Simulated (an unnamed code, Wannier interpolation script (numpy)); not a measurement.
## LaSe: Hall response at cheaper and tighter settings

Aim: repeat the whole chain for LaSe with tighter settings, and see what each step buys.

Method: PBEsol, plane waves, spinors with spin–orbit coupling; Wannier interpolation on the unnamed code's states.

Most raw output is cut from this account.

**1. The starting structure**

The structure is cubic, space group Fm-3m (No. 225). The conventional cell has a = 6.060 Å, b = 6.060 Å, c = 6.060 Å, α = 90.00°, β = 90.00°, γ = 90.00°. La has 6 Se at 3.03 Å nearest. Nearest to Se lie 6 La at 3.03 Å. Farther neighbours and most contacts between anions are not listed.

The cell is taken from the Crystallography Open Database. 

**2. The state with spin–orbit coupling, the unnamed code**

Without spin–orbit coupling the spin Hall conductivity of a non-magnetic crystal vanishes, so the run uses two-component states. It also sets the energy scale for the windows of the Wannier step. A path through the zone is solved too, as a test for the model.

File input.yaml:

```yaml
crystal:
  lattice:
    - [0.0, 3.03, 3.03]
    - [3.03, 0.0, 3.03]
    - [3.03, 3.03, 0.0]
  atoms:
    - { symbol: La, position: [0.0, 0.0, 0.0] }
    - { symbol: Se, position: [0.5, 0.5, 0.5] }
kpoints:
  mp_grid: { grid: [5, 5, 5] }
  band_path:
    path:
      - [0.0, 0.0, 0.0]
      - [0.5, 0.0, 0.5]
      - [0.625, 0.25, 0.625]
      - [0.375, 0.375, 0.75]
      - [0.0, 0.0, 0.0]
      - [0.5, 0.5, 0.5]
    npoints: 15
scf:
  occupations: { method: fermi_dirac, width: 0.05 }
  n_extra_bands: 27
  max_iter: 120
hamiltonian:
  xc: pbesol
magnetization:
  noncollinear: true
  spin_orbit: true
output:
  write_bands: true
  eigenvalues: true
checkpoint:
  write: ck
```

Started as:

```sh
> dft run input.yaml --threads 4 --pin off --max-ram 9216MiB --backend cpu --events-out ev --progress --plain --runs-dir out
```

Run time: 5.4 s. Hardware: 4 threads of Intel Xeon Platinum 8488C (Sapphire Rapids), shared host; peak memory 0.71 GiB.

Read from the output:

```yaml
fermi_energy: 12.01 eV
```

The run, held to time reversal, converged; its Fermi energy lies at 12.01 eV on this program's zero.

**3. The Wannier set**

The dense sums are done on a tight-binding model made from this coarse mesh. The frozen window covers the Fermi energy, where the model has to be best; the outer window reaches high to give the trial orbitals states to project on.

Trial orbitals: La 6s, La 5d, La 4f, Se 4s and Se 4p (34 spinor functions). The windows are counted from the Fermi energy of the run before: outer to 12.3 eV above it, frozen to 2.0 eV.

input.yaml, the sections that differ from step 2:

```yaml
kpoints:
  mp_grid: { grid: [5, 5, 5] }
checkpoint:
  read: ck
output:
  wannier:
    kmesh: [3, 3, 3]
    projections:
      - { species: La, l: s, shell: 6 }
      - { species: La, l: d, shell: 5 }
      - { species: La, l: f, shell: 4 }
      - { species: Se, l: s, shell: 4 }
      - { species: Se, l: p, shell: 4 }
    seedname: w
    disentanglement:
      window: [-2.24, 24.28]
      frozen_window: [-2.24, 14.01]
      conv_tol: 1.0e-07
      mix: 1.0
    minimise: true
    conv_tol: 1.0e-05
    max_iter: 1500
    write_tb: true
# crystal, scf, hamiltonian, magnetization: as in step 2
```

Elapsed: 5.3 s, on 4 threads; peak memory 0.68 GiB; 16 s of CPU time.

This step gave:

* gauge-invariant spread: 38.66 Å²
* total spread: 46.56 Å²
* line searches of the spread: 60
* subspace iterations: 21
* mean miss of frozen states between mesh points: 0.006578 eV

**4. Sums over the zone**

The spin Berry curvature peaks sharply where spin–orbit coupling splits states near the Fermi energy, so the sum is repeated on finer meshes, and a temperature smooths the occupation step.

A script picks the subspace from the projections, lowers the spread by a short descent, and takes spin and orbital operators from the orthonormalised projections. Pairs of states closer than 0.02 eV are damped in the spin and orbital sums (the key broadening serves the optics alone). Meshes are rounded to multiples of the Wannier mesh, and the results are averaged over the point group, which imposes its zeros and equalities. The tops of the windows are set anew from the energies on the Wannier mesh. 

File berry.in:

```
seed = w
model = projections
fermi_energy = 12.00678
temperature = 300
threads = 4
electrons = 9
meshes = 27 27 27  60 60 60  90 90 90
reduce_mesh = true
outer_window = -2.24 23.93
frozen_window = -2.24 14.01
subspace_iterations = 15
spread_steps = 150
start = atomic
broadening = 0.05
bands_file = bands.tsv
path = 0 0 0  0.5 0 0.5  0.625 0.25 0.625  0.375 0.375 0.75  0 0 0  0.5 0.5 0.5
check_window = 1.5
```

Started as:

```sh
> python berry.py berry.in
```

Elapsed: 38 s, on 4 threads; peak memory 0.2 GiB; 2.3 min of CPU time.

The model misses the run's bands near the Fermi energy by more than 50 meV r.m.s. or 400 meV, so its sums are not taken as properties.

Numbers from this step:

```
least singular value of the projections            : 0.06552
miss along the path near the Fermi energy, r.m.s.  : 0.05343 eV
miss along the path near the Fermi energy, largest : 0.2502 eV
```

**5. The state with spin–orbit coupling, the unnamed code**

The chain is run anew with the self-consistent mesh, the Wannier mesh and the top of the frozen window raised together, so their effects aren't told apart.

input.yaml, the sections that differ from step 3:

```yaml
kpoints:
  mp_grid: { grid: [6, 6, 6] }
  band_path:
    path:
      - [0.0, 0.0, 0.0]
      - [0.5, 0.0, 0.5]
      - [0.625, 0.25, 0.625]
      - [0.375, 0.375, 0.75]
      - [0.0, 0.0, 0.0]
      - [0.5, 0.5, 0.5]
    npoints: 15
output:
  write_bands: true
  eigenvalues: true
checkpoint:
  write: ck
# crystal, scf, hamiltonian, magnetization: as in step 3
```

Started as:

```sh
> dft run input.yaml --threads 4 --pin off --max-ram 9216MiB --backend cpu --events-out ev --progress --plain --runs-dir out
```

Elapsed: 5.9 s, on 4 threads; peak memory 0.71 GiB.

Read from the output:

| Item | Value |
| --- | --- |
| Fermi energy | 12.12 eV |

The run, held to time reversal, converged; its Fermi energy lies at 12.12 eV on this program's zero.

Against the run before, the free energy moves by -4.2 meV an atom.

**6. The Wannier set**

The Wannier step is made anew for this run.

Trial orbitals: La 6s, La 5d, La 4f, Se 4s and Se 4p (34 spinor functions). The windows are counted from the Fermi energy of the run before: outer to 12.2 eV above it, frozen to 1.9 eV.

input.yaml, the sections that differ from step 5:

```yaml
kpoints:
  mp_grid: { grid: [6, 6, 6] }
checkpoint:
  read: ck
output:
  wannier:
    kmesh: [4, 4, 4]
    projections:
      - { species: La, l: s, shell: 6 }
      - { species: La, l: d, shell: 5 }
      - { species: La, l: f, shell: 4 }
      - { species: Se, l: s, shell: 4 }
      - { species: Se, l: p, shell: 4 }
    seedname: w
    disentanglement: { window: [-2.23, 24.27], frozen_window: [-2.23, 14.01] }
# crystal, scf, hamiltonian, magnetization: as in step 5
```

Elapsed: 6.6 s, on 4 threads; peak memory 0.74 GiB; 20 s of CPU time.

The run wrote the overlaps, projections and energies for the next step.

**7. Interpolation on dense meshes**

The script again builds its own model from the overlaps and sums it.

File berry.in:

```
seed = w
model = projections
fermi_energy = 12.12169
temperature = 300
threads = 4
electrons = 9
meshes = 28 28 28  60 60 60  88 88 88
reduce_mesh = true
outer_window = -2.23 23.83
frozen_window = -2.23 14.26
subspace_iterations = 15
spread_steps = 150
start = atomic
broadening = 0.05
bands_file = bands.tsv
path = 0 0 0  0.5 0 0.5  0.625 0.25 0.625  0.375 0.375 0.75  0 0 0  0.5 0.5 0.5
check_window = 1.5
```

Started as:

```sh
> python berry.py berry.in
```

Run time: 41 s. Hardware: 4 threads; peak memory 0.35 GiB; 2.4 min of CPU time.

The model misses the run's bands near the Fermi energy by more than 50 meV r.m.s. or 400 meV, so its sums are not taken as properties.

This step gave:

```yaml
least_singular_value_of_the_projections: 0.3176
miss_along_the_path_near_the_fermi_energy_r_m_s: 0.05176 eV
miss_along_the_path_near_the_fermi_energy_largest: 0.2056 eV
```

**8. The state with spin–orbit coupling, the unnamed code**

input.yaml, the sections that differ from step 6:

```yaml
kpoints:
  mp_grid: { grid: [8, 8, 8] }
  band_path:
    path:
      - [0.0, 0.0, 0.0]
      - [0.5, 0.0, 0.5]
      - [0.625, 0.25, 0.625]
      - [0.375, 0.375, 0.75]
      - [0.0, 0.0, 0.0]
      - [0.5, 0.5, 0.5]
    npoints: 15
output:
  write_bands: true
  eigenvalues: true
checkpoint:
  write: ck
# crystal, scf, hamiltonian, magnetization: as in step 6
```

Started as:

```sh
> dft run input.yaml --threads 4 --pin off --max-ram 9216MiB --backend cpu --events-out ev --progress --plain --runs-dir out
```

Wall time 6.9 s (4 threads); peak memory 0.73 GiB; 25 s of CPU time.

This step gave:

* Fermi energy: 12.01 eV

The run, held to time reversal, converged; its Fermi energy lies at 12.01 eV on this program's zero.

Against the run before, the free energy moves by 11 meV an atom.

**9. Overlaps and projections**

Trial orbitals: La 6s, La 5d, La 4f, Se 4s and Se 4p (34 spinor functions). The windows are counted from the Fermi energy of the run before: outer to 12.9 eV above it, frozen to 2.0 eV.

input.yaml, the sections that differ from step 8:

```yaml
kpoints:
  mp_grid: { grid: [8, 8, 8] }
checkpoint:
  read: ck
output:
  wannier:
    kmesh: [5, 5, 5]
    projections:
      - { species: La, l: s, shell: 6 }
      - { species: La, l: d, shell: 5 }
      - { species: La, l: f, shell: 4 }
      - { species: Se, l: s, shell: 4 }
      - { species: Se, l: p, shell: 4 }
    seedname: w
    disentanglement:
      window: [-2.24, 24.89]
      frozen_window: [-2.24, 14.03]
      conv_tol: 1.0e-07
      mix: 0.5
    minimise: true
    conv_tol: 1.0e-05
    max_iter: 1500
    write_tb: true
# crystal, scf, hamiltonian, magnetization: as in step 8
```

Wall time 16 s (4 threads); peak memory 0.99 GiB; 47 s of CPU time.

Read from the output:

| Quantity | Value |
| --- | --- |
| gauge-invariant spread | 49.56 Å² |
| total spread | 57.43 Å² |
| line searches of the spread | 141 |
| subspace iterations | 43 |
| mean miss of frozen states between mesh points | 0.002598 eV |

**10. Sums over the zone**

File berry.in:

```
seed = w
model = projections
fermi_energy = 12.01279
temperature = 300
threads = 4
electrons = 9
meshes = 30 30 30  60 60 60  90 90 90
reduce_mesh = true
outer_window = -2.24 24.33
frozen_window = -2.24 14.28
subspace_iterations = 15
spread_steps = 150
start = atomic
broadening = 0.2
bands_file = bands.tsv
path = 0 0 0  0.5 0 0.5  0.625 0.25 0.625  0.375 0.375 0.75  0 0 0  0.5 0.5 0.5
check_window = 1.5
```

Started as:

```sh
> python berry.py berry.in
```

It took 51 s on 4 threads; peak memory 0.47 GiB; 3 min of CPU time.

The model follows the run's bands within 1.5 eV of the Fermi energy to 30 meV r.m.s. and 230 meV at worst, inside the 50 and 400 meV that were set as limits.

On the meshes from coarse to fine the spin Hall component z:xy at 300 K reads -36, -36 and -36 (hbar/e) S/cm. The last step changes it by under 1 %, so at the Fermi energy the sum has settled for this model.

**11. Outcome**

```yaml
comparison: none obtained
```

**Reading.** Fewer than two runs gave values that stand (420 eV, SCF 5×5×5, Wannier 3×3×3: the model missed its limits and 420 eV, SCF 6×6×6, Wannier 4×4×4: the model missed its limits), so the series gives no comparison.

[Logs and program files are shortened in this print: banners, set-up blocks, solver, clock and traceback lines can be left out without a mark of their own.]

[Logs are printed without paths, hosts, clocks, repeated set-up lines and the standing remarks that a program may print on its own settings, such as how far it seeks lower states.]

[Hosts, paths, dates, database ids (printed as entryN), source tags and the programs' standing remarks are cut or masked in the printed files.]

[Where a cell is said to come from a database of computed structures, the database is the Materials Project.]

[Lattice constants of own cells that a recipe calls measured were typed without a cited source.]
